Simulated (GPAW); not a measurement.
# ZnCdS2 (P3m1): changed settings of a GW run in GPAW

Aim: change inputs of a GW run on ZnCdS2 (P3m1) and see what moves.

Main program and level: GPAW 26.7.0; LDA and many-body steps on it, plane waves.

## Step 1: Set-up

Symmetry: P3m1, No. 156, trigonal system. Conventional cell: a = 4.011 Å, b = 4.011 Å, c = 6.631 Å, α = 90.00°, β = 90.00°, γ = 120.00°. Nearest to Zn lie 4 S at 2.35 to 2.42 Å. Cd has 4 S at 2.52 to 2.56 Å nearest. S has 3 Zn at 2.42 Å and 1 Cd at 2.56 Å nearest. S has 1 Zn at 2.35 Å and 3 Cd at 2.52 Å nearest. Farther neighbours and most contacts between anions are not listed.

Structure file:

```xyz
4
Lattice="4.0108 0.0000 0.0000 -2.0054 3.4735 0.0000 0.0000 0.0000 6.6306" Properties=species:S:1:pos:R:3 pbc="T T T"
Zn    0.0000    0.0000    6.6290
Cd    0.0000    2.3156    3.3526
S     0.0000    2.3156    5.9146
S     0.0000    0.0000    2.3512
```

The cell and positions are those that the Materials Project relaxed with its own functionals (PBE, PBE+U or r2SCAN), kept fixed.

## Step 2: Base

This step: GPAW 26.7.0; G0W0 on LDA, plane waves, PAW.

G0W0 replaces the xc potential by the self-energy, built once from these orbitals. Only a window of levels is corrected, while the sums run over the empty bands that the input names.

Contents of run.py:

```python
import json
import numpy as np
from gpaw.mpi import world
from gpaw.response.g0w0 import G0W0

gw = G0W0('full.gpw',
    filename='gw',
    kpts=[0],
    bands=(16, 20),
    ecut=30,
    nbands=34,
    integrate_gamma='WS',
    ppa=True)
gw.calculate()
res = {mode: {k: v for k, v in r.items() if k != 'sigma_eskwn'}
       for mode, r in gw.all_results.items()}

if world.rank == 0:
    with open('result.json', 'w') as f:
        json.dump(res, f, default=lambda x: x.tolist())
```

Run with:

```
$ mpirun -n 4 gpaw python run.py
```

Numbers of over 12 decimals in the logs are rounded to 6 here.

What it wrote:

```text
Using integrator: PointIntegrator
FrequencyGridDescriptor(from 0.000+0.000j to 0.000+27.211j eV, 2 points)
Nonperiodic BCs:  [False False False]
Using integrator: PointIntegrator
FrequencyGridDescriptor(from 0.000+0.000j to 0.000+27.211j eV, 2 points)
Nonperiodic BCs:  [False False False]
  ___  _ _ _
 |   || | | |
 | | || | | |
 |__ ||_____|
 |___|

BZ k-points: Symmetries present (total): 6

  [... matrices ...]
18 k-points: 3 x 3 x 2 Monkhorst-Pack grid + [0.000000,0.000000,1/4]
6 k-points in the irreducible part of the Brillouin zone
       k-points in crystal coordinates                weights
   0:     0.00000000    0.00000000    0.00000000          1/18
   1:     0.00000000    0.00000000    0.50000000          1/18
   2:     0.33333333    0.00000000    0.00000000          6/18
   3:     0.33333333    0.00000000    0.50000000          6/18
   4:     0.33333333    0.33333333    0.00000000          2/18
   5:     0.33333333    0.33333333    0.50000000          2/18

Distributing spins, k-points and bands (1 x 1 x 4) over 4 processes
Number of blocks: 1

Quasi particle states:
k-points (IBZ indices): [0]
Band range: (16, 20)
  [... matrices ...]
Computational parameters:
Plane wave cut-off: 30 eV
Number of bands: 34
Coulomb cutoff: None
Broadening: 0.1 eV

fxc modes: GW
Kernel: RPA
Using Godby-Needs plasmon-pole approximation:
  Fitting energy: i*E0, E0 = 1.000 Hartree
Summing all q:

Calculating screened Coulomb potential
No Coulomb truncation
FrequencyGridDescriptor(from 0.000+0.000j to 0.000+27.211j eV, 2 points)
Removing empty qpoint cache files...

Calculating chi0 body with:
    Ground state adapter containing:
    Number of spins: 1
    Number of kpoints: 18
    Number of irreducible kpoints: 6
    Number of completely occupied states: 18
    Number of partially occupied states: 18
    Occupied states memory: 6.328125 M / cpu

    Linear response parametrization:
    q_c: [0.0, 0.0, 0.0]
    Number of frequency points: 2
    Planewave cutoff: 30.0
    Number of bands: 34
    Number of planewaves: 35
    Broadening (eta): 1e-06
    comm.size: 4
    kncomm.size: 4
    blockcomm.size: 1

    Memory estimate of potentially large arrays:
        chi0_wGG: 0.037384 M / cpu
Integrating chi0 body.

Symmetries of q_c:
    Direct symmetries (Uq -> q): 6
    Indirect symmetries (TUq -> q): 6
In total 12 allowed symmetries.

  [... matrices ...]
6 groups of equivalent kpoints. 66.666667% reduction.

Integral kind: response function
Integrating chi0 head and wings.

Symmetries of q_c:
    Direct symmetries (Uq -> q): 6
    Indirect symmetries (TUq -> q): 6
In total 12 allowed symmetries.

  [... matrices ...]
6 groups of equivalent kpoints. 66.666667% reduction.

Integral kind: response function wings

Calculating chi0 body with:
    Ground state adapter containing:
    Number of spins: 1
    Number of kpoints: 18
    Number of irreducible kpoints: 6
    Number of completely occupied states: 18
    Number of partially occupied states: 18
    Occupied states memory: 6.328125 M / cpu

[... the further q-points ...]

Results:
f:      Occupation numbers
eps:     KS-eigenvalues [eV]
vxc:     KS vxc [eV]
exx:     Exact exchange [eV]
sigma:   Self-energies [eV]
dsigma:  Self-energy derivatives
Z:       Renormalization factors
qp:      QP-energies [eV]

k-point 0 (0): (0.000, 0.000, 0.000)                GW
band       f     eps     vxc     exx   sigma  dsigma       Z      qp
                                                                   GW
  16   1.000   3.098 -18.459 -21.401   3.252  -0.273   0.786   3.341
  17   1.000   3.098 -18.459 -21.401   3.252  -0.273   0.786   3.341
  18   0.000   4.132 -13.452  -8.896  -2.698  -0.230   0.813   5.644
  19   0.000   5.764 -13.285  -8.351  -2.741  -0.230   0.813   7.546
```

Run time: 8 s. Hardware: 4 MPI ranks of Arm Neoverse V1, shared host; peak memory 1.4 GiB; 31 s of CPU time.

Numbers from this step:

* G0W0 gap on the points computed: 2.302 eV
* least direct G0W0 gap on the computed points: 2.302 eV
* Z at the valence top: 0.7856
* Z at the conduction bottom: 0.8132
* starting gap on the mesh: 1.034 eV
* k of the valence top: 0, 0, 0
* k of the conduction bottom: 0, 0, 0

The gap on the mesh goes from 1.03 eV to 2.30 eV, a correction of +1.27 eV.

## Step 3: Treatment of q = 0

run.py: that of step 2 with these lines changed.

```diff
@@ -9,5 +9,5 @@
     bands=(16, 20),
-    ecut=30,
-    nbands=34,
-    integrate_gamma='WS',
+    ecut=40,
+    nbands=53,
+    integrate_gamma='1BZ',
     ppa=True)
```

Run with:

```
$ mpirun -n 4 gpaw python run.py
```

What it wrote:

```text
Using integrator: PointIntegrator
FrequencyGridDescriptor(from 0.000+0.000j to 0.000+27.211j eV, 2 points)
Nonperiodic BCs:  [False False False]
Using integrator: PointIntegrator
FrequencyGridDescriptor(from 0.000+0.000j to 0.000+27.211j eV, 2 points)
Nonperiodic BCs:  [False False False]
  ___  _ _ _
 |   || | | |
 | | || | | |
 |__ ||_____|
 |___|

BZ k-points: Symmetries present (total): 6

  [... matrices ...]
18 k-points: 3 x 3 x 2 Monkhorst-Pack grid + [0.000000,0.000000,1/4]
6 k-points in the irreducible part of the Brillouin zone
       k-points in crystal coordinates                weights
   0:     0.00000000    0.00000000    0.00000000          1/18
   1:     0.00000000    0.00000000    0.50000000          1/18
   2:     0.33333333    0.00000000    0.00000000          6/18
   3:     0.33333333    0.00000000    0.50000000          6/18
   4:     0.33333333    0.33333333    0.00000000          2/18
   5:     0.33333333    0.33333333    0.50000000          2/18

Distributing spins, k-points and bands (1 x 1 x 4) over 4 processes
Number of blocks: 1

Quasi particle states:
k-points (IBZ indices): [0]
Band range: (16, 20)
  [... matrices ...]
Computational parameters:
Plane wave cut-off: 40 eV
Number of bands: 53
Coulomb cutoff: None
Broadening: 0.1 eV

fxc modes: GW
Kernel: RPA
Using Godby-Needs plasmon-pole approximation:
  Fitting energy: i*E0, E0 = 1.000 Hartree
Summing all q:

Calculating screened Coulomb potential
No Coulomb truncation
FrequencyGridDescriptor(from 0.000+0.000j to 0.000+27.211j eV, 2 points)
Removing empty qpoint cache files...

Calculating chi0 body with:
    Ground state adapter containing:
    Number of spins: 1
    Number of kpoints: 18
    Number of irreducible kpoints: 6
    Number of completely occupied states: 18
    Number of partially occupied states: 18
    Occupied states memory: 6.328125 M / cpu

    Linear response parametrization:
    q_c: [0.0, 0.0, 0.0]
    Number of frequency points: 2
    Planewave cutoff: 40.0
    Number of bands: 53
    Number of planewaves: 43
    Broadening (eta): 1e-06
    comm.size: 4
    kncomm.size: 4
    blockcomm.size: 1

    Memory estimate of potentially large arrays:
        chi0_wGG: 0.056427 M / cpu
Integrating chi0 body.

Symmetries of q_c:
    Direct symmetries (Uq -> q): 6
    Indirect symmetries (TUq -> q): 6
In total 12 allowed symmetries.

  [... matrices ...]
6 groups of equivalent kpoints. 66.666667% reduction.

Integral kind: response function
Integrating chi0 head and wings.

Symmetries of q_c:
    Direct symmetries (Uq -> q): 6
    Indirect symmetries (TUq -> q): 6
In total 12 allowed symmetries.

  [... matrices ...]
6 groups of equivalent kpoints. 66.666667% reduction.

Integral kind: response function wings

Calculating chi0 body with:
    Ground state adapter containing:
    Number of spins: 1
    Number of kpoints: 18
    Number of irreducible kpoints: 6
    Number of completely occupied states: 18
    Number of partially occupied states: 18
    Occupied states memory: 6.328125 M / cpu

[... the further q-points ...]

Results:
f:      Occupation numbers
eps:     KS-eigenvalues [eV]
vxc:     KS vxc [eV]
exx:     Exact exchange [eV]
sigma:   Self-energies [eV]
dsigma:  Self-energy derivatives
Z:       Renormalization factors
qp:      QP-energies [eV]

k-point 0 (0): (0.000, 0.000, 0.000)                GW
band       f     eps     vxc     exx   sigma  dsigma       Z      qp
                                                                   GW
  16   1.000   3.098 -18.459 -21.401   3.029  -0.283   0.780   3.165
  17   1.000   3.098 -18.459 -21.401   3.027  -0.283   0.779   3.164
  18   0.000   4.132 -13.452  -8.896  -3.131  -0.241   0.806   5.281
  19   0.000   5.764 -13.285  -8.351  -3.303  -0.244   0.804   7.075
```

Run time: 2.2 min. Hardware: 4 MPI ranks; peak memory 1.5 GiB; 8.9 min of CPU time.

This step gave:

```yaml
g0w0_gap_on_the_points_computed: 2.115 eV
least_direct_g0w0_gap_on_the_computed_points: 2.115 eV
z_at_the_valence_top: 0.7795
z_at_the_conduction_bottom: 0.8057
starting_gap_on_the_mesh: 1.034 eV
k_of_the_valence_top: 0, 0, 0
k_of_the_conduction_bottom: 0, 0, 0
```

Against G0W0 in GPAW (3×3×2 mesh, 34 bands, screening to 30 eV, Godby-Needs plasmon pole), the gap moves by −0.187 eV.

## Step 4: Bands and relbands together

run.py: that of step 3 with these lines changed.

```diff
@@ -11,4 +11,5 @@
     nbands=53,
-    integrate_gamma='1BZ',
-    ppa=True)
+    integrate_gamma='WS',
+    ppa=True,
+    relbands=(-1, 1))
 gw.calculate()
```

Run with:

```
$ mpirun -n 4 gpaw python run.py
```

What it wrote:

```text
Using integrator: PointIntegrator
FrequencyGridDescriptor(from 0.000+0.000j to 0.000+27.211j eV, 2 points)
Nonperiodic BCs:  [False False False]
Using integrator: PointIntegrator
FrequencyGridDescriptor(from 0.000+0.000j to 0.000+27.211j eV, 2 points)
Nonperiodic BCs:  [False False False]

--- the script ended with ---
ValueError: Use bands or relbands!
```

Run time: 12 s. Hardware: 4 MPI ranks; peak memory 0.6 GiB.

The run stopped with an error after 12 s.

The program's words: ValueError: Use bands or relbands!

The fault put into this input: bands and relbands together.

## Step 5: Side by side

Times are wall times on 4 MPI ranks of Arm Neoverse V1, shared host, good to a factor of about two.

```csv
run,mesh,bands,screening cutoff (eV),DFT gap (eV),gap on the mesh (eV),direct (eV),time
base,3×3×2,34,30,1.034,2.302,2.302,8 s
treatment of q = 0,3×3×2,53,40,1.034,2.115,2.115,2.2 min
```

## Step 6: Results

```json
{"base": "2.302 eV", "treatment of q = 0": "2.115 eV", "known limits": "not at the basis limit; no spin-orbit coupling; coarse k mesh"}
```

In words: Treatment of q = 0: −0.187 eV against base (keys changed: ecut_chi, nbands and integrate_gamma; the shift is their joint effect). Bands and cutoff are finite, so the gap is not at the basis limit. The miss can reach some tenths of an eV and take either sign; the mesh is an error of its own. These stock PAW sets were not made for GW. In the G0W0 runs levels were corrected at 1 k point alone, so a gap called «on the mesh» is the least over those, and an edge elsewhere would be missed. The 3×3×2 mesh is coarse for this cell, which bears on the long-range parts of exchange and screening. The many-body steps are scalar-relativistic: spin-orbit coupling is not in them.

[Paths, hosts, dates, memory and timing lines, banners, echoed tables and standing remarks are left out of the program output.]

[Logs are printed without paths, hosts, clocks, repeated set-up lines and the standing remarks that a program may print on its own settings, such as how far it seeks lower states.]

[Runs of the session that timed out or met a known fault of the program may be left out.]

[Hosts, paths, dates, database ids (printed as entryN), source tags and the programs' standing remarks are cut or masked in the printed files.]
